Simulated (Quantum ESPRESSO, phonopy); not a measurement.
## NaF: zero-point energy against volume, fitted and tested on a withheld row

System: NaF, 1 Na and 1 F in the cell, space group Fm-3m. From the study “Grüneisen parameters and expansion of NaF (Fm-3m)”.

Method: DFT PBE, scalar-relativistic, plane waves, GBRV ultrasoft pseudopotentials (Quantum ESPRESSO 7.5). Settings shared by all rows: cutoff 45 Ry. The q-mesh is coarse, and the expansion can converge slowly with it.

Results; the value marked ? is withheld:

```tsv
volume (Å³/atom)	zero-point energy (meV/atom)
12.703	41.115
12.9	40.135
13.096	?
13.292	38.220
13.489	37.310
13.751	36.120
```

Q: Choose a law, fit it, and give the withheld zero-point energy (volume = 13.096 Å³/atom).

**Law.** The zero-point energy is half the sum of ħω, so with a mean Grüneisen parameter its logarithm is a straight line in u = ln(V/13.292). In symbols, ln E_zp = c0 + c1 u, with zero-point energy in meV/atom.

**Fit.** Least squares on 5 rows: the means are -0.0053196 for u and 3.65162 for ln E_zp; the sums about the means are Sxx = 0.00417786 and Sxy = -0.00682692. So c1 = Sxy/Sxx = -1.63407 and c0 = 3.65162 − c1 × (-0.0053196) = 3.64293.

```tsv
volume (Å³/atom)	u	ln E_zp	computed	fit	computed − fit
12.703	-0.045324	3.7164	41.115	41.1405	-0.0255
12.9	-0.029935	3.6922	40.135	40.1188	0.0162
13.292	0	3.6434	38.220	38.2036	0.0164
13.489	0.014712	3.6193	37.310	37.2961	0.0139
13.751	0.033949	3.5868	36.120	36.1420	-0.0220
```

The slope gives a mean γ = −c1 = 1.63, weighted by frequency.

**Prediction.** At volume = 13.096 Å³/atom, u = -0.014856, the fit gives ln E_zp = 3.6672, so the law predicts 39.1424 meV/atom. The computed value is 39.160 meV/atom, 0.0176 above the prediction (under 0.1 % of it). The row lies between fitted rows, so this is an interpolation.

Wall times in the study that this comes from, which may hold more runs than are used here (PBE, NaF, cutoff 45 Ry), on shared hosts:

| program | run | atoms | k-mesh | supercell | hardware | runs | wall time |
| --- | --- | --- | --- | --- | --- | --- | --- |
| Quantum ESPRESSO's pw.x | SCF | 2 | 6×6×6 | – | 4 MPI ranks of Intel Xeon Platinum 8259CL at 2.50GHz (Skylake/Cascade Lake) | 1 | 2.4 s |
| Quantum ESPRESSO's pw.x | cell relaxation | 2 | 8×8×8 | – | 4 MPI ranks of Intel Xeon Platinum 8259CL at 2.50GHz (Skylake/Cascade Lake) | 1 | 11 s |
| Quantum ESPRESSO's pw.x | SCF | 2 | 8×8×8 | – | 4 MPI ranks of Intel Xeon Platinum 8259CL at 2.50GHz (Skylake/Cascade Lake) | 6 | 3.2 to 3.4 s each |
| Quantum ESPRESSO's ph.x | phonons by linear response | 2 | 8×8×8 | – | 4 MPI ranks of Intel Xeon Platinum 8259CL at 2.50GHz (Skylake/Cascade Lake) | 6 | 33 to 34 s each |
| Quantum ESPRESSO's pw.x | SCF | 16 in the unit cell | 3×3×3 | 2×2×2 | 2 MPI ranks of Intel Xeon Platinum 8259CL at 2.50GHz (Skylake/Cascade Lake) | 7 | 50 to 69 s each |

Each time is that of one step. Some steps read the files of earlier runs, which need not all be listed here.

[Logs are printed without paths, hosts, clocks, repeated set-up lines and the standing remarks that a program may print on its own settings, such as how far it seeks lower states.]

[Hosts, paths, dates, database ids (printed as entryN), source tags and the programs' standing remarks are cut or masked in the printed files.]

[A step with changed settings may run another functional than the one named; its input shows which.]
